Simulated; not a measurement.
# Dielectric function and optical constants of GaN

What colour and refractive index does GaN have at this level of theory?

Calculated with an electronic-structure code; DFT, PBE, plane-wave PAW, default files, scalar-relativistic, independent-particle optical response without local fields.

## Step 1: Starting point

The structure is cubic, space group F-43m (No. 216). Conventional cell: a = 4.507 Å, b = 4.507 Å, c = 4.507 Å, α = 90.00°, β = 90.00°, γ = 90.00°. Ga has 4 N at 1.95 Å nearest. Nearest to N lie 4 Ga at 1.95 Å. Farther neighbours and most contacts between anions are not listed.

Structure file:

```cif
data_structure
_symmetry_space_group_name_H-M 'P 1'
_symmetry_Int_Tables_number 1
_cell_length_a 3.1869
_cell_length_b 3.1869
_cell_length_c 3.1869
_cell_angle_alpha 60.000
_cell_angle_beta 60.000
_cell_angle_gamma 60.000
_cell_volume 22.89
loop_
_atom_site_label
_atom_site_type_symbol
_atom_site_fract_x
_atom_site_fract_y
_atom_site_fract_z
_atom_site_occupancy
Ga1 Ga 0.00000 0.00000 0.00000 1
N2 N 0.25000 0.25000 0.25000 1
```

## Step 2: Ground state and bands

First the ground state: is it a metal or has it a gap?

This step: DFT, PBE, plane-wave PAW, default files, scalar-relativistic, ground state.

Input file input.yaml:

```yaml
crystal:
  lattice:
    - [0.0, 2.2535006075, 2.2535006075]
    - [2.2535006075, 0.0, 2.2535006075]
    - [2.2535006075, 2.2535006075, 0.0]
  atoms:
    - { symbol: Ga, position: [0.0, 0.0, 0.0] }
    - { symbol: "N", position: [0.25, 0.25, 0.25] }
kpoints:
  mp_grid: { grid: [9, 9, 9] }
  band_path:
    path:
      - [[0.0, 0.0, 0.0], [0.5, 0.0, 0.5], [0.5, 0.25, 0.75], [0.375, 0.375, 0.75], [0.0, 0.0, 0.0], [0.5, 0.5, 0.5], [0.625, 0.25, 0.625], [0.5, 0.25, 0.75], [0.5, 0.5, 0.5], [0.375, 0.375, 0.75]]
      - [[0.625, 0.25, 0.625], [0.5, 0.0, 0.5]]
    npoints: 5
scf:
  occupations: { method: fermi_dirac, width: 0.05 }
  n_extra_bands: 6
hamiltonian:
  xc: pbe
  pseudopotentials: { kind: paw }
output:
  forces: true
  stress: true
  populations: true
  write_bands: true
```

The run is started by

```console
$ dft run input.yaml --threads 4 --pin off --max-ram 8192MiB --backend cpu --events-out ev --progress --plain --runs-dir out
```

Numbers of over 12 decimals in the logs are rounded to 6 here.

What it wrote:

```text
scf.n_extra_bands = 6 over 9 filled bands (N_el = 18.0): the run solves 15 bands
Engine: dft, x86_64-unknown-linux-gnu
Pseudopotentials: kind: paw
Pseudopotential: Ga, paw, valence charge 13, recommended cutoff 420 eV (normal), Ga.paw
Pseudopotential: N, paw, valence charge 5, recommended cutoff 420 eV (normal), N.paw
Functional definition: PBE
  parameter kappa = 0.804
  parameter beta = 0.066725
  exchange = pbe_x(kappa = kappa, mu = beta*pi^2/3)
  correlation = pbe_c(beta = beta)
Crystal: 2 atoms, lattice volume = 22.888 Å³
Basis set: ecut = 420 eV, 459 PW (Γ), exchange–correlation on 48×48×48 points (8 copies of the dense FFT grid, shifted against one another)
Bands: 15, of which v1, the nominal top of the filled ones, is band 9 counted from 1 (8 counted from 0)
Symmetry: 24 space group operations
Space group: F-43m (ITA 216), of the structure as read, at distance tolerance 2.8e-5 Å
k-points: 35 of 729 (time reversal used)
Non-local potential: Ga, projectors of the file, l = 0: 2, l = 1: 2, l = 2: 3, l = 3: 1
Non-local potential: N, projectors of the file, l = 0: 2, l = 1: 2, l = 2: 1
PAW form: soft (Blöchl's): semilocal exchange-correlation on the pseudo side does not see the compensation charge
PAW one-centre angular grid: Ga, 590 points (default); XC on 64 Gauss nodes
PAW one-centre angular grid: N, 110 points (default); XC on 64 Gauss nodes
Initial density: superposition of atomic densities (neutral atoms: chi_scale 0, normalization atom), corrected by the library's trained network
Initial wavefunctions: pseudopotential atomic-orbital guess
Functional: x = pbe(κ = 0.804, μ = 0.219515), c = pbe(β = 0.066725)
SCF iter   1: F=—  HF=-4167.897685 eV  |F-HF|=—  |Δ(HF+E_count)|=         —  Δρ=6.25e-4  dr2=2.97e-5  ethr=1.77e-3  ⟨swp⟩=5.1  Hψ=2626  notcnv=0  defer=11
preconditioner: auto → none  [insulator: Δε(μ)=1.714 eV  Ē_g=21.520 eV  σ=0.050 eV  W_gap=1.00  n_scr=8 (ndim 8)  ℏωp=32.9 eV  f_vac=0.001  D(μ)=0.00/eV (n_scr^D=0)  ε∞_Penn≈3.3]
SCF iter   2: F=—  HF=-4167.897931 eV  |F-HF|=—  |Δ(HF+E_count)|=   2.46e-4  Δρ=3.36e-4  dr2=8.76e-6  ethr=1.65e-7  ⟨swp⟩=2.8  Hψ=1162  notcnv=0  defer=18
SCF iter   3: F=—  HF=-4167.897974 eV  |F-HF|=—  |Δ(HF+E_count)|=   4.30e-5  Δρ=1.26e-4  dr2=1.21e-6  ethr=4.87e-8  ⟨swp⟩=2.0  Hψ=761  notcnv=0  defer=18
SCF iter   4: F=—  HF=-4167.897981 eV  |F-HF|=—  |Δ(HF+E_count)|=   6.99e-6  Δρ=2.41e-5  dr2=9.90e-8  ethr=6.75e-9  ⟨swp⟩=2.0  Hψ=790  notcnv=0  defer=18
iter 5 did not close the SCF: its close was put off for the readings that it lacked (scf_convergence_deferred on its scf_iter line)
SCF iter   5: F=-4167.897981 eV  HF=-4167.897981 eV  |F-HF|=4.91e-9  |Δ(HF+E_count)|=   8.02e-9  Δρ=9.83e-6  dr2=9.20e-9  ethr=5.50e-10  ⟨swp⟩=2.0  Hψ=790  notcnv=0  defer=18
SCF iter   6: F=-4167.897981 eV  HF=-4167.897981 eV  |F-HF|=2.64e-11  |Δ(HF+E_count)|=   8.41e-9  Δρ=1.85e-6  dr2=3.46e-10  ethr=5.11e-11  ⟨swp⟩=4.7  Hψ=2043  notcnv=0
SCF 1 converged in 6 iterations: F = -4167.897981 eV  dr2 = 3.46e-10
  greatest PAW one-centre occupation: 0.995 electrons in one spin orbital (limit 2), on the Ga atom at site 0 (counted from 0), in its partial waves of l = 2
NSCF: frozen V_eff on 52 k-points
SCF converged after 6 iterations
Free energy (F): -4167.897981 eV
Harris-Foulkes:  -4167.897981 eV  (|F-HF|=2.64e-11)
Internal energy: -4167.897981 eV  (E = F + TS)
E sigma→0 (E₀):  -4167.897981 eV
Fermi energy:    10.547184 eV
--- Per-component energies (eV) ---
  E_band       = -5.645702
  E_kinetic    = 247.132330
  E_local      = -1949.940295  (includes V_loc(G=0)·N_el)
  E_nonlocal   = 474.304888
  E_hartree    = 897.108722
  E_xc         = -128.819997
  E_vxc        = -134.163699  (∫ρ·V_xc dr)
  E_paw        = -2120.248813  (= ΣΔE_a)
  E_vpaw       = -437.195988  (= ΣTr[D̂ρ^β])
  E_aug_tail   = 0.000139  (compensation charges beyond the density's cutoff)
  E_ewald      = -1587.434954
  E_smearing   = -0.000000  (= −TS)
  E_closure    = -0.000000  (closes the sum)
  Σ components = -4167.897981   (vs F -4167.897981, Δ=0.00e0)
--- Forces (eV/Å), atoms counted from 1 ---
  atom   1  Ga     0.00000000    -0.00000000     0.00000000
  atom   2  N     -0.00000000     0.00000000     0.00000000
  max |Σ_I F_I| component: 1.85e-17 eV/Å
--- Stress (GPa, compression-positive) ---
        5.028227       0.000000      -0.000000
       -0.000000       5.028227       0.000000
       -0.000000       0.000000       5.028227
  P = ⅓ Tr σ = 5.0282 GPa (50.282 kbar)
--- Band table (eV; the first three rows and the last of 35) ---
  k-point 0: bands = [... 5 lower, -3.5203, 9.6500, 9.6500, 9.6500, 11.3669, 19.9614, 19.9614, 19.9614, ... 2 higher]
  k-point 1: bands = [... 5 lower, -3.5217, 8.3627, 9.5205, 9.5205, 12.3565, 19.3711, 20.1564, 20.1564, ... 2 higher]
  k-point 2: bands = [... 5 lower, -3.5187, 6.3192, 9.2143, 9.2143, 13.4992, 18.5562, 20.4101, 20.4101, ... 2 higher]
  k-point 34: bands = [... 5 lower, -1.6290, 3.9187, 5.7629, 6.5375, 15.8230, 17.8388, 19.6428, 21.2887, ... 2 higher]
--- Löwdin populations: 2 sites ---
  site symbol       q [e]
     0     Ga     12.2418
     1      N      5.7230
  spilling = 0.001957 (of n_electrons = 18.000000)
```

Elapsed: 1.9 s, on 4 threads of Intel Xeon at 2.50GHz (Skylake/Cascade Lake), shared host; peak memory 0.33 GiB.

Numbers from this step:

- free energy: -4167.8980 eV
- Fermi energy: 10.55 eV
- gap by band count: 1.717 eV
- electrons: 18
- symmetry operations: 24
- pressure: 5.028 GPa
- volume: 22.89 Å³
- gap on the path: 1.717 eV
- least direct gap on the path: 1.717 eV

There is a gap, 1.72 eV on the path, so no carriers' term is needed. The cell is left with a pressure of 5.0 GPa, as it stands unrelaxed at this level.

The electronic bands at the labelled points (eV, zero at the Fermi level; v1 is the highest filled band, c1 the lowest empty one):

| point | v3 | v2 | v1 | c1 | c2 | c3 | c4 |
| --- | --- | --- | --- | --- | --- | --- | --- |
| Γ | -0.90 | -0.90 | -0.90 | 0.82 | 9.41 | 9.41 | 9.41 |
| 0.40 of the way | -3.55 | -1.96 | -1.96 | 3.35 | 7.08 | 10.57 | 10.57 |
| X | -7.02 | -3.60 | -3.60 | 2.46 | 5.77 | 10.80 | 13.05 |
| 0.60 of the way | -6.77 | -4.24 | -4.23 | 4.11 | 6.84 | 10.47 | 10.81 |
| W | -6.59 | -4.59 | -4.53 | 5.32 | 7.49 | 9.37 | 10.21 |
| 0.40 of the way | -6.66 | -4.93 | -3.88 | 4.93 | 7.22 | 9.68 | 10.63 |
| K | -6.76 | -5.15 | -3.07 | 4.10 | 6.96 | 10.16 | 11.94 |
| 0.60 of the way | -4.22 | -2.33 | -1.21 | 3.53 | 7.89 | 9.25 | 10.06 |
| Γ | -0.90 | -0.90 | -0.90 | 0.82 | 9.41 | 9.41 | 9.41 |
| 0.40 of the way | -3.81 | -1.27 | -1.27 | 2.76 | 8.14 | 9.84 | 9.84 |
| L | -7.93 | -1.86 | -1.86 | 3.74 | 7.82 | 9.47 | 9.47 |
| 0.40 of the way | -7.62 | -3.12 | -2.19 | 4.85 | 6.74 | 9.42 | 10.14 |
| U | -6.76 | -5.15 | -3.07 | 4.10 | 6.96 | 10.16 | 11.94 |
| 0.40 of the way | -6.71 | -5.05 | -3.48 | 4.55 | 7.08 | 9.94 | 11.06 |
| W | -6.59 | -4.59 | -4.53 | 5.32 | 7.49 | 9.37 | 10.21 |
| 0.40 of the way | -7.08 | -4.36 | -3.01 | 5.77 | 6.30 | 9.09 | 11.07 |
| L | -7.93 | -1.86 | -1.86 | 3.74 | 7.82 | 9.47 | 9.47 |
| 0.60 of the way | -7.26 | -4.13 | -2.51 | 5.11 | 6.57 | 9.45 | 10.81 |
| K | -6.76 | -5.15 | -3.07 | 4.10 | 6.96 | 10.16 | 11.94 |
| jump to U | -6.76 | -5.15 | -3.07 | 4.10 | 6.96 | 10.16 | 11.94 |
| 0.40 of the way | -6.89 | -4.45 | -3.40 | 3.25 | 6.39 | 10.61 | 12.58 |
| X | -7.02 | -3.60 | -3.60 | 2.46 | 5.77 | 10.80 | 13.05 |

The electronic bands as a text plot (rows in eV, shown from -7.9 to 6.8 only):

```
    6.5 |          +      ++                ++      +++   ++  +
    5.9 |    ++++++                                 +          ++
    5.3 |             +   ++++               +   +++ ++    +
    4.7 |            + +                    + + +         + +
    4.1 |           +   ++                 +   +       + +   +
    3.4 |   +++    +          ++      +++++             +     +
    2.8 |      ++ +                  +                         ++
    2.2 | ++     +              +
    1.6 |                          ++
    1.0 |+                       ++
    0.4 |
   -0.2 |
   -0.9 |*                      *****
   -1.5 | **                *****    ****
   -2.1 | ***             **  ***  **    ****        ******
   -2.7 |    **                              **     *      **
   -3.3 |   *  ***      **                  *  **    **   *  ****
   -3.9 |         ***  *    ****     *       *     *       *   **
   -4.6 |            **                          ** *         *
   -5.2 |    **        *****                  ***  *        **
   -5.8 |                   **        **
   -6.4 |      **    ***  **                     ***
   -7.0 |        ****   **              *    ****   *      ******
   -7.6 |                                ****        ******
         Γ       X    W  K        Γ      L     U  W     L   K|U X
```

## Step 3: Spectrum

With the density converged, the vertical transitions are summed over the zone.

This step: DFT, PBE, plane-wave PAW, default files, scalar-relativistic, independent-particle optical response without local fields.

input.yaml, the sections that differ from step 2:

```yaml
kpoints:
  mp_grid: { grid: [9, 9, 9] }
scf:
  occupations: { method: fixed }
output:
  optics:
    e_range: [0, 14]
    de: 0.05
    sigma: 0.1
    nscf_kmesh: { grid: [10, 10, 10] }
    bands: { spectra_wanted_up_to: 14 }
# crystal, hamiltonian: as in step 2
```

What it wrote:

```text
[...]
Crystal: 2 atoms, lattice volume = 22.888 Å³
Basis set: ecut = 420 eV, 459 PW (Γ)
Bands: 13, of which v1, the nominal top of the filled ones, is band 9 counted from 1 (8 counted from 0)
Symmetry: 24 space group operations
[...]
k-points: 35 of 729 (time reversal used)
[...]
SCF iter   1: F=—  HF=-4167.897660 eV  |F-HF|=—  |Δ(HF+E_count)|=         —  Δρ=6.25e-4  dr2=2.96e-5  ethr=1.77e-3  ⟨swp⟩=4.2  Hψ=2067  notcnv=0  defer=55
[...]
SCF iter   8: F=-4167.897981 eV  HF=-4167.897981 eV  |F-HF|=0.00e0  |Δ(HF+E_count)|=  1.82e-11  Δρ=1.31e-7  dr2=2.22e-12  ethr=1.00e-12  ⟨swp⟩=3.5  Hψ=1935  notcnv=0
SCF 1 converged in 8 iterations: F = -4167.897981 eV  dr2 = 2.22e-12
[...]
NSCF: frozen V_eff on 47 k-points
[...]
output.optics: what the bands over the 18 summed would add to eps1, eps2 and the energy-loss function is held between a lower and an upper bound (7 Lanczos steps). eps1, eps2 and their loss function (loss_summed_bands) are given on every row as the summed bands alone make them. Along an axis, on a row where the two bounds hold the loss function to about 1 % of the greater of itself and 0.5 % of |1/eps|, its cell (loss_completed) is given, with the completed eps1 and eps2 that it is formed of (a cell that is left empty reads nan in the table and null in the record). The two bounds hold it so along every axis on all 281 rows up to 14.000 eV. [rest of the remark cut]
SCF converged after 8 iterations
Free energy (F): -4167.897981 eV
[...]
Internal energy: -4167.897981 eV  (E = F + TS)
E sigma→0 (E₀):  -4167.897981 eV
Fermi energy:    9.650016 eV
[...]
--- Band table (eV; the first three rows and the last of 35) ---
  k-point 0: bands = [... 5 lower, -3.5203, 9.6500, 9.6500, 9.6500, 11.3668, 19.9614, 19.9614, 19.9614]
  k-point 1: bands = [... 5 lower, -3.5217, 8.3627, 9.5205, 9.5205, 12.3565, 19.3711, 20.1564, 20.1564]
  k-point 2: bands = [... 5 lower, -3.5187, 6.3192, 9.2143, 9.2143, 13.4992, 18.5562, 20.4101, 20.4101]
  k-point 34: bands = [... 5 lower, -1.6290, 3.9187, 5.7629, 6.5375, 15.8230, 17.8388, 19.6428, 21.2886]
```

Wall time 7.7 s (4 threads); peak memory 0.52 GiB; 25 s of CPU time.

Numbers from this step:

```
electronic dielectric constant ε∞, mean over x, y and z (by symmetry where fewer were run)                                                          : 6.093
absorption onset, first axis (α over 10⁴ cm⁻¹, or the direct gap if that lies higher)                                                               : 1.742 eV
main peak of Im epsilon, first axis                                                                                                                 : 9.017 eV
photocurrent from vertical transitions in a film 500 nm thick on a perfect mirror (two passes), AM1.5G, no front reflection, all carriers collected : 20.79 mA/cm²
least direct gap on the mesh                                                                                                                        : 1.717 eV
bands summed                                                                                                                                        : 18
spectra valid up to                                                                                                                                 : 19.41 eV
program's estimate of the k-sum error in Im epsilon                                                                                                 : 0.13 %
electrons in the f-sum                                                                                                                              : 7.198
```

The Im ε, any direction has structure finer than the step of the table below, so its rows give means over 0.5 eV, whole bins alone (the curve runs from 0 to 14 eV). Peaks (eV: height): 7.25: 8.42, 9.00: 9.93, 11.40: 8.12.

Table of Im ε, any direction by photon energy; means over each step:

photon energy (eV), Im ε, any direction and a bar:
```
      1.0       0.00 
      1.5       0.04 
      2.0       0.89 ###
      2.5       1.33 #####
      3.0       1.53 ######
      3.5       1.70 ######
      4.0       1.89 #######
      4.5       2.16 ########
      5.0       2.66 ##########
      5.5       4.15 ###############
      6.0       5.45 ####################
      6.5       8.01 #############################
      7.0       8.30 ##############################
      7.5       7.99 #############################
      8.0       5.22 ###################
      8.5       3.44 ############
      9.0       8.12 #############################
      9.5       7.51 ###########################
     10.0       6.11 ######################
     10.5       4.62 #################
     11.0       5.11 ##################
     11.5       7.24 ##########################
     12.0       5.09 ##################
     12.5       3.38 ############
     13.0       2.51 #########
     13.5       2.02 #######
```

[end of part 1 of 2]

[Logs are printed without paths, hosts, clocks, repeated set-up lines and the standing remarks that a program may print on its own settings, such as how far it seeks lower states.]

[Hosts, paths, dates, database ids (printed as entryN), source tags and the programs' standing remarks are cut or masked in the printed files.]
